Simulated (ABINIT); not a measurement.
# In2S3 (R-3c): a self-consistent loop beyond G0W0, cycle by cycle, part 3 of 4

Aim: iterate the self-energy on In2S3 (R-3c) and follow the gap from cycle to cycle.

ABINIT 10.8.3; PBEsol and many-body steps on it, plane waves. Known limits of the many-body steps: not at the basis limit; mesh may overstate the screening; no spin-orbit coupling; coarse k mesh.

So far. Step 11 (QSGW, cycle 3): Against the cycle before, the gap moves by −0.036 eV.

## Step 14: QSGW, cycle 4

This step: QSGW on PBEsol, plane waves, norm-conserving pseudopotentials.

File run.abi:

```
acell 3*1.0 Angstrom
rprim 
  3.280500000020 1.893997558088 5.856666666700
  -3.280500000020 1.893997558088 5.856666666700
  0.000000000000 -3.787995116177 5.856666666700
ntypat 2
znucl 49 16
natom 10
typat 1 1 1 1 2 2 2 2 2 2
xred 
  0.355000000000 0.355000000000 0.355000000000
  0.145000000000 0.145000000000 0.145000000000
  0.645000000000 0.645000000000 0.645000000000
  0.855000000000 0.855000000000 0.855000000000
  0.560000000000 0.940000000000 0.250000000000
  0.250000000000 0.560000000000 0.940000000000
  0.940000000000 0.250000000000 0.560000000000
  0.440000000000 0.060000000000 0.750000000000
  0.750000000000 0.440000000000 0.060000000000
  0.060000000000 0.750000000000 0.440000000000
pp_dirpath "pseudos"
pseudos "In.upf, S.upf"
ecut 33
ngkpt 2 2 2
nshiftk 1
shiftk 0 0 0
kptopt 1
chksymbreak 0
istwfk *1
occopt 1
irdwfk 1
optdriver 4
nband 185
gwcalctyp 28
ecutsigx 33
symsigma 0
nkptgw 4
kptgw 
  0.0000000000 0.0000000000 0.0000000000
  0.5000000000 0.0000000000 0.0000000000
  0.5000000000 0.5000000000 0.0000000000
  0.5000000000 0.5000000000 0.5000000000
bdgw 
  43 70
  43 70
  43 70
  43 70
ecuteps 3.2
irdscr 1
ppmodel 1
irdqps 1
rhoqpmix 0.3
indata_prefix "in"
outdata_prefix "out"
tmpdata_prefix "tmp"
```

Command:

```bash
$ OMP_NUM_THREADS=1 mpirun -n 8 abinit run.abi > log
```

The log of the run:

```text
.Version 10.8.3 of ABINIT. v10.8.2 released Aug 2026.

 Symmetries : space group R-3 c (#167); Bravais hR (rhombohedral)
[... echo of the input left out ...]
== DATASET  1 ==================================================================
-   mpi_nproc: 8, omp_nthreads: 1 (-1 if OMP is not activated)

--- !DatasetInfo
iteration_state: {dtset: 1, }
dimensions: {natom: 10, nkpt: 4, mband: 185, nsppol: 1, nspinor: 1, nspden: 1, mpw: 13350, }
cutoff_energies: {ecut:  33.0, pawecutdg:  -1.0, }
[...]
.  kptgw no:  2; Maximum DeltaE = (   0.000   0.000) for band index:  7
.  kptgw no:  3; Maximum DeltaE = (   0.009   0.009) for band index: 18
.  kptgw no:  4; Maximum DeltaE = (   0.002   0.001) for band index: 16

== END DATASET(S) ==============================================================
================================================================================

 -outvars: echo values of variables after computation  --------
           etotal      0.0000000000E+00
            nband         185
             nkpt           4
          spgroup         167
 [... the other variables as echoed above ...]

 Calculation completed.
```

Elapsed: 1.7 min, on 8 MPI ranks of AMD EPYC 9R45, shared host; peak memory 9.2 GiB.

This step gave:

```yaml
quasiparticle_gap_on_the_mesh: 1.919 eV
gap_of_the_density_functional_on_the_mesh: 0.6218 eV
k_of_the_valence_top: 0.5, 0, 0
k_of_the_conduction_bottom: 0, 0, 0
least_direct_quasiparticle_gap_on_the_computed_points: 2.006 eV
```

Against the cycle before, the gap moves by −0.052 eV.

## Step 15: Screening, 2×2×2 mesh, 185 bands, screening to 87.1 eV

This step: RPA screening on PBEsol, plane waves, norm-conserving pseudopotentials.

Changes to run.abi since step 14:

```diff
@@ -31,23 +31,13 @@
 irdwfk 1
-optdriver 4
+optdriver 3
 nband 185
+ecuteps 3.2
+inclvkb 2
+awtr 1
+symchi 1
 gwcalctyp 28
-ecutsigx 33
-symsigma 0
-nkptgw 4
-kptgw 
-  0.0000000000 0.0000000000 0.0000000000
-  0.5000000000 0.0000000000 0.0000000000
-  0.5000000000 0.5000000000 0.0000000000
-  0.5000000000 0.5000000000 0.5000000000
-bdgw 
-  43 70
-  43 70
-  43 70
-  43 70
-ecuteps 3.2
-irdscr 1
-ppmodel 1
-irdqps 1
-rhoqpmix 0.3
+mbpt_sciss 1.184 eV
+nqptdm 1
+qptdm 
+  0 0 0
 indata_prefix "in"
```

The log of the run:

```text
.Version 10.8.3 of ABINIT. v10.8.2 released Aug 2026.

 Symmetries : space group R-3 c (#167); Bravais hR (rhombohedral)
[... echo of the input left out ...]
== DATASET  1 ==================================================================
-   mpi_nproc: 8, omp_nthreads: 1 (-1 if OMP is not activated)

--- !DatasetInfo
iteration_state: {dtset: 1, }
dimensions: {natom: 10, nkpt: 4, mband: 185, nsppol: 1, nspinor: 1, nspden: 1, mpw: 13350, }
cutoff_energies: {ecut:  33.0, pawecutdg:  -1.0, }
[...]
[... chi0 elements left out ...]
 For q-point:  0.000010 0.000020 0.000030
  dielectric constant =  20.4008
  dielectric constant without local fields =  21.2033

  Average fulfillment of the sum rule on Im[epsilon] for q-point    1 :     40.86  [%]
[... wings left out ...]
== END DATASET(S) ==============================================================
================================================================================

 -outvars: echo values of variables after computation  --------
           etotal      0.0000000000E+00
            nband         185
             nkpt           4
          spgroup         167
 [... the other variables as echoed above ...]

 Calculation completed.
```

Wall time 60 s (8 MPI ranks); peak memory 6.3 GiB.

Numbers from this step:

- ε∞ with local fields, on this mesh, along the program's q direction: 20.40
- the same without local fields: 21.20
- plasma frequency: 27.53 eV
- plane waves in the screening matrix: 405

This screening uses the functional's bands under a rigid shift, the mean opening of the cycle before.

## Step 16: Screening, 2×2×2 mesh, 185 bands, screening to 87.1 eV

This step: RPA screening on PBEsol from quasiparticle energies and orbitals, plane waves, norm-conserving pseudopotentials.

Changes to run.abi since step 15:

```diff
@@ -37,7 +37,9 @@
 symchi 1
+irdqps 1
 gwcalctyp 28
-mbpt_sciss 1.184 eV
-nqptdm 1
+nqptdm 3
 qptdm 
-  0 0 0
+  0.5000000000 0.0000000000 0.0000000000
+  0.5000000000 0.5000000000 0.0000000000
+  0.5000000000 0.5000000000 0.5000000000
 indata_prefix "in"
```

File mrgscr.stdin:

```
2
merged
q0_SCR
out_SCR
1
```

Command:

```bash
$ OMP_NUM_THREADS=1 mpirun -n 8 abinit run.abi > log; mrgscr < mrgscr.stdin
```

The log of the run:

```text
.Version 10.8.3 of ABINIT. v10.8.2 released Aug 2026.

 Symmetries : space group R-3 c (#167); Bravais hR (rhombohedral)
[... echo of the input left out ...]
== DATASET  1 ==================================================================
-   mpi_nproc: 8, omp_nthreads: 1 (-1 if OMP is not activated)

--- !DatasetInfo
iteration_state: {dtset: 1, }
dimensions: {natom: 10, nkpt: 4, mband: 185, nsppol: 1, nspinor: 1, nspden: 1, mpw: 13350, }
cutoff_energies: {ecut:  33.0, pawecutdg:  -1.0, }
[...]
q-point number  1        q = ( 0.500000, 0.000000, 0.000000) [r.l.u.]
--------------------------------------------------------------------------------
[... chi0 elements left out ...]
  Average fulfillment of the sum rule on Im[epsilon] for q-point    2 :     43.09  [%]

--------------------------------------------------------------------------------
  q-point number  2        q = ( 0.500000, 0.500000, 0.000000) [r.l.u.]
--------------------------------------------------------------------------------
[... chi0 elements left out ...]
  Average fulfillment of the sum rule on Im[epsilon] for q-point    3 :     42.51  [%]

 [... 1 further q-points ...]
```

The job ended after 26 s (8 MPI ranks; peak memory 5.4 GiB; 3.4 min of CPU time).

This step gave:

```yaml
plasma_frequency: 27.53 eV
plane_waves_in_the_screening_matrix: 405
```

This screening reads the quasiparticle levels of the cycle before.

## Step 17: QSGW, cycle 5

This step: QSGW on PBEsol, plane waves, norm-conserving pseudopotentials.

Changes to run.abi since step 16:

```diff
@@ -31,12 +31,10 @@
 irdwfk 1
-optdriver 3
+optdriver 4
 nband 185
-ecuteps 3.2
-inclvkb 2
-awtr 1
-symchi 1
-irdqps 1
 gwcalctyp 28
-nqptdm 3
-qptdm 
+ecutsigx 33
+symsigma 0
+nkptgw 4
+kptgw 
+  0.0000000000 0.0000000000 0.0000000000
   0.5000000000 0.0000000000 0.0000000000
@@ -44,2 +42,12 @@
   0.5000000000 0.5000000000 0.5000000000
+bdgw 
+  43 70
+  43 70
+  43 70
+  43 70
+ecuteps 3.2
+irdscr 1
+ppmodel 1
+irdqps 1
+rhoqpmix 0.3
 indata_prefix "in"
```

Command:

```bash
$ OMP_NUM_THREADS=1 mpirun -n 8 abinit run.abi > log
```

The log of the run:

```text
.Version 10.8.3 of ABINIT. v10.8.2 released Aug 2026.

 Symmetries : space group R-3 c (#167); Bravais hR (rhombohedral)
[... echo of the input left out ...]
== DATASET  1 ==================================================================
-   mpi_nproc: 8, omp_nthreads: 1 (-1 if OMP is not activated)

--- !DatasetInfo
iteration_state: {dtset: 1, }
dimensions: {natom: 10, nkpt: 4, mband: 185, nsppol: 1, nspinor: 1, nspden: 1, mpw: 13350, }
cutoff_energies: {ecut:  33.0, pawecutdg:  -1.0, }
[...]
.  kptgw no:  2; Maximum DeltaE = (   0.005   0.002) for band index: 17
.  kptgw no:  3; Maximum DeltaE = (   0.002   0.011) for band index: 18
.  kptgw no:  4; Maximum DeltaE = (   0.005   0.001) for band index: 17

== END DATASET(S) ==============================================================
================================================================================

 -outvars: echo values of variables after computation  --------
           etotal      0.0000000000E+00
            nband         185
             nkpt           4
          spgroup         167
 [... the other variables as echoed above ...]

 Calculation completed.
```

Elapsed: 95 s, on 8 MPI ranks; peak memory 9.2 GiB.

This step gave:

```
quasiparticle gap on the mesh                         : 1.884 eV
gap of the density functional on the mesh             : 0.6218 eV
k of the valence top                                  : 0.5, 0, 0
k of the conduction bottom                            : 0, 0, 0
least direct quasiparticle gap on the computed points : 1.971 eV
```

Against the cycle before, the gap moves by −0.035 eV.

## Step 18: Screening, 2×2×2 mesh, 185 bands, screening to 87.1 eV

This step: RPA screening on PBEsol, plane waves, norm-conserving pseudopotentials.

Changes to run.abi since step 17:

```diff
@@ -31,23 +31,13 @@
 irdwfk 1
-optdriver 4
+optdriver 3
 nband 185
+ecuteps 3.2
+inclvkb 2
+awtr 1
+symchi 1
 gwcalctyp 28
-ecutsigx 33
-symsigma 0
-nkptgw 4
-kptgw 
-  0.0000000000 0.0000000000 0.0000000000
-  0.5000000000 0.0000000000 0.0000000000
-  0.5000000000 0.5000000000 0.0000000000
-  0.5000000000 0.5000000000 0.5000000000
-bdgw 
-  43 70
-  43 70
-  43 70
-  43 70
-ecuteps 3.2
-irdscr 1
-ppmodel 1
-irdqps 1
-rhoqpmix 0.3
+mbpt_sciss 1.154 eV
+nqptdm 1
+qptdm 
+  0 0 0
 indata_prefix "in"
```

The log of the run:

```text
.Version 10.8.3 of ABINIT. v10.8.2 released Aug 2026.

 Symmetries : space group R-3 c (#167); Bravais hR (rhombohedral)
[... echo of the input left out ...]
== DATASET  1 ==================================================================
-   mpi_nproc: 8, omp_nthreads: 1 (-1 if OMP is not activated)

--- !DatasetInfo
iteration_state: {dtset: 1, }
dimensions: {natom: 10, nkpt: 4, mband: 185, nsppol: 1, nspinor: 1, nspden: 1, mpw: 13350, }
cutoff_energies: {ecut:  33.0, pawecutdg:  -1.0, }
[...]
[... chi0 elements left out ...]
 For q-point:  0.000010 0.000020 0.000030
  dielectric constant =  20.6345
  dielectric constant without local fields =  21.4481

  Average fulfillment of the sum rule on Im[epsilon] for q-point    1 :     40.80  [%]
[... wings left out ...]
== END DATASET(S) ==============================================================
================================================================================

 -outvars: echo values of variables after computation  --------
           etotal      0.0000000000E+00
            nband         185
             nkpt           4
          spgroup         167
 [... the other variables as echoed above ...]

 Calculation completed.
```

Wall time 56 s (8 MPI ranks); peak memory 6.5 GiB.

Numbers from this step:

```yaml
eps_infinity_with_local_fields_on_this_mesh_along_the_program_s_q_direction: 20.63
the_same_without_local_fields: 21.45
plasma_frequency: 27.53 eV
plane_waves_in_the_screening_matrix: 405
```

This screening uses the functional's bands under a rigid shift, the mean opening of the cycle before.

## Step 19: Screening, 2×2×2 mesh, 185 bands, screening to 87.1 eV

This step: RPA screening on PBEsol from quasiparticle energies and orbitals, plane waves, norm-conserving pseudopotentials.

Changes to run.abi since step 18:

```diff
@@ -37,7 +37,9 @@
 symchi 1
+irdqps 1
 gwcalctyp 28
-mbpt_sciss 1.154 eV
-nqptdm 1
+nqptdm 3
 qptdm 
-  0 0 0
+  0.5000000000 0.0000000000 0.0000000000
+  0.5000000000 0.5000000000 0.0000000000
+  0.5000000000 0.5000000000 0.5000000000
 indata_prefix "in"
```

mrgscr.stdin is that of step 16.

Command:

```bash
$ OMP_NUM_THREADS=1 mpirun -n 8 abinit run.abi > log; mrgscr < mrgscr.stdin
```

The log of the run:

```text
.Version 10.8.3 of ABINIT. v10.8.2 released Aug 2026.

 Symmetries : space group R-3 c (#167); Bravais hR (rhombohedral)
[... echo of the input left out ...]
== DATASET  1 ==================================================================
-   mpi_nproc: 8, omp_nthreads: 1 (-1 if OMP is not activated)

--- !DatasetInfo
iteration_state: {dtset: 1, }
dimensions: {natom: 10, nkpt: 4, mband: 185, nsppol: 1, nspinor: 1, nspden: 1, mpw: 13350, }
cutoff_energies: {ecut:  33.0, pawecutdg:  -1.0, }
[...]
q-point number  1        q = ( 0.500000, 0.000000, 0.000000) [r.l.u.]
--------------------------------------------------------------------------------
[... chi0 elements left out ...]
  Average fulfillment of the sum rule on Im[epsilon] for q-point    2 :     43.07  [%]

--------------------------------------------------------------------------------
  q-point number  2        q = ( 0.500000, 0.500000, 0.000000) [r.l.u.]
--------------------------------------------------------------------------------
[... chi0 elements left out ...]
  Average fulfillment of the sum rule on Im[epsilon] for q-point    3 :     42.48  [%]

 [... 1 further q-points ...]
```

It took 22 s on 8 MPI ranks; peak memory 5.4 GiB.

This step gave:

```
plasma frequency                    : 27.53 eV
plane waves in the screening matrix : 405
```

This screening reads the quasiparticle levels of the cycle before.

## Step 20: QSGW, cycle 6

This step: QSGW on PBEsol, plane waves, norm-conserving pseudopotentials.

Changes to run.abi since step 19:

```diff
@@ -31,12 +31,10 @@
 irdwfk 1
-optdriver 3
+optdriver 4
 nband 185
-ecuteps 3.2
-inclvkb 2
-awtr 1
-symchi 1
-irdqps 1
 gwcalctyp 28
-nqptdm 3
-qptdm 
+ecutsigx 33
+symsigma 0
+nkptgw 4
+kptgw 
+  0.0000000000 0.0000000000 0.0000000000
   0.5000000000 0.0000000000 0.0000000000
@@ -44,2 +42,12 @@
   0.5000000000 0.5000000000 0.5000000000
+bdgw 
+  43 70
+  43 70
+  43 70
+  43 70
+ecuteps 3.2
+irdscr 1
+ppmodel 1
+irdqps 1
+rhoqpmix 0.3
 indata_prefix "in"
```

Command:

```bash
$ OMP_NUM_THREADS=1 mpirun -n 8 abinit run.abi > log
```

The log of the run:

```text
.Version 10.8.3 of ABINIT. v10.8.2 released Aug 2026.

 Symmetries : space group R-3 c (#167); Bravais hR (rhombohedral)
[... echo of the input left out ...]
== DATASET  1 ==================================================================
-   mpi_nproc: 8, omp_nthreads: 1 (-1 if OMP is not activated)

--- !DatasetInfo
iteration_state: {dtset: 1, }
dimensions: {natom: 10, nkpt: 4, mband: 185, nsppol: 1, nspinor: 1, nspden: 1, mpw: 13350, }
cutoff_energies: {ecut:  33.0, pawecutdg:  -1.0, }
[...]
.  kptgw no:  2; Maximum DeltaE = (   0.008   0.000) for band index: 25
.  kptgw no:  3; Maximum DeltaE = (   0.002   0.009) for band index: 18
.  kptgw no:  4; Maximum DeltaE = (   0.012   0.000) for band index:  2

== END DATASET(S) ==============================================================
================================================================================

 -outvars: echo values of variables after computation  --------
           etotal      0.0000000000E+00
            nband         185
             nkpt           4
          spgroup         167
 [... the other variables as echoed above ...]

 Calculation completed.
```

Run time: 100 s. Hardware: 8 MPI ranks; peak memory 9.2 GiB; 13 min of CPU time.

This step gave:

| Quantity | Value |
| --- | --- |
| quasiparticle gap on the mesh | 1.865 eV |
| gap of the density functional on the mesh | 0.6218 eV |
| k of the valence top | 0.5, 0, 0 |
| k of the conduction bottom | 0, 0, 0 |
| least direct quasiparticle gap on the computed points | 1.951 eV |

Against the cycle before, the gap moves by −0.019 eV.

## Step 21: Screening, 2×2×2 mesh, 185 bands, screening to 87.1 eV

This step: RPA screening on PBEsol, plane waves, norm-conserving pseudopotentials.

Changes to run.abi since step 20:

```diff
@@ -31,23 +31,13 @@
 irdwfk 1
-optdriver 4
+optdriver 3
 nband 185
+ecuteps 3.2
+inclvkb 2
+awtr 1
+symchi 1
 gwcalctyp 28
-ecutsigx 33
-symsigma 0
-nkptgw 4
-kptgw 
-  0.0000000000 0.0000000000 0.0000000000
-  0.5000000000 0.0000000000 0.0000000000
-  0.5000000000 0.5000000000 0.0000000000
-  0.5000000000 0.5000000000 0.5000000000
-bdgw 
-  43 70
-  43 70
-  43 70
-  43 70
-ecuteps 3.2
-irdscr 1
-ppmodel 1
-irdqps 1
-rhoqpmix 0.3
+mbpt_sciss 1.137 eV
+nqptdm 1
+qptdm 
+  0 0 0
 indata_prefix "in"
```

The log of the run:

```text
.Version 10.8.3 of ABINIT. v10.8.2 released Aug 2026.

 Symmetries : space group R-3 c (#167); Bravais hR (rhombohedral)
[... echo of the input left out ...]
== DATASET  1 ==================================================================
-   mpi_nproc: 8, omp_nthreads: 1 (-1 if OMP is not activated)

--- !DatasetInfo
iteration_state: {dtset: 1, }
dimensions: {natom: 10, nkpt: 4, mband: 185, nsppol: 1, nspinor: 1, nspden: 1, mpw: 13350, }
cutoff_energies: {ecut:  33.0, pawecutdg:  -1.0, }
[...]
[... chi0 elements left out ...]
 For q-point:  0.000010 0.000020 0.000030
  dielectric constant =  20.7699
  dielectric constant without local fields =  21.5899

  Average fulfillment of the sum rule on Im[epsilon] for q-point    1 :     40.76  [%]
[... wings left out ...]
== END DATASET(S) ==============================================================
================================================================================

 -outvars: echo values of variables after computation  --------
           etotal      0.0000000000E+00
            nband         185
             nkpt           4
          spgroup         167
 [... the other variables as echoed above ...]

 Calculation completed.
```

It took 52 s on 8 MPI ranks; peak memory 6.4 GiB.

This step gave:

| Quantity | Value |
| --- | --- |
| ε∞ with local fields, on this mesh, along the program's q direction | 20.77 |
| the same without local fields | 21.59 |
| plasma frequency | 27.53 eV |
| plane waves in the screening matrix | 405 |

This screening uses the functional's bands under a rigid shift, the mean opening of the cycle before.

[end of part 3 of 4]

[Paths, hosts, dates, memory and timing lines, banners, echoed tables and standing remarks are left out of the program output.]

[Logs are printed without paths, hosts, clocks, repeated set-up lines and the standing remarks that a program may print on its own settings, such as how far it seeks lower states.]

[Runs of the session that timed out or met a known fault of the program may be left out.]

[Hosts, paths, dates, database ids (printed as entryN), source tags and the programs' standing remarks are cut or masked in the printed files.]

[G0W0 gaps are taken among the corrected bands and points alone; a level outside them can change the order at an edge.]

[Where the unnamed code stands beside ABINIT at settings called matched, ABINIT's density can come from a denser mesh and the files from another edition; pairs whose starting gaps differed by over 0.03 eV were left out, so agreement reads better than it is.]
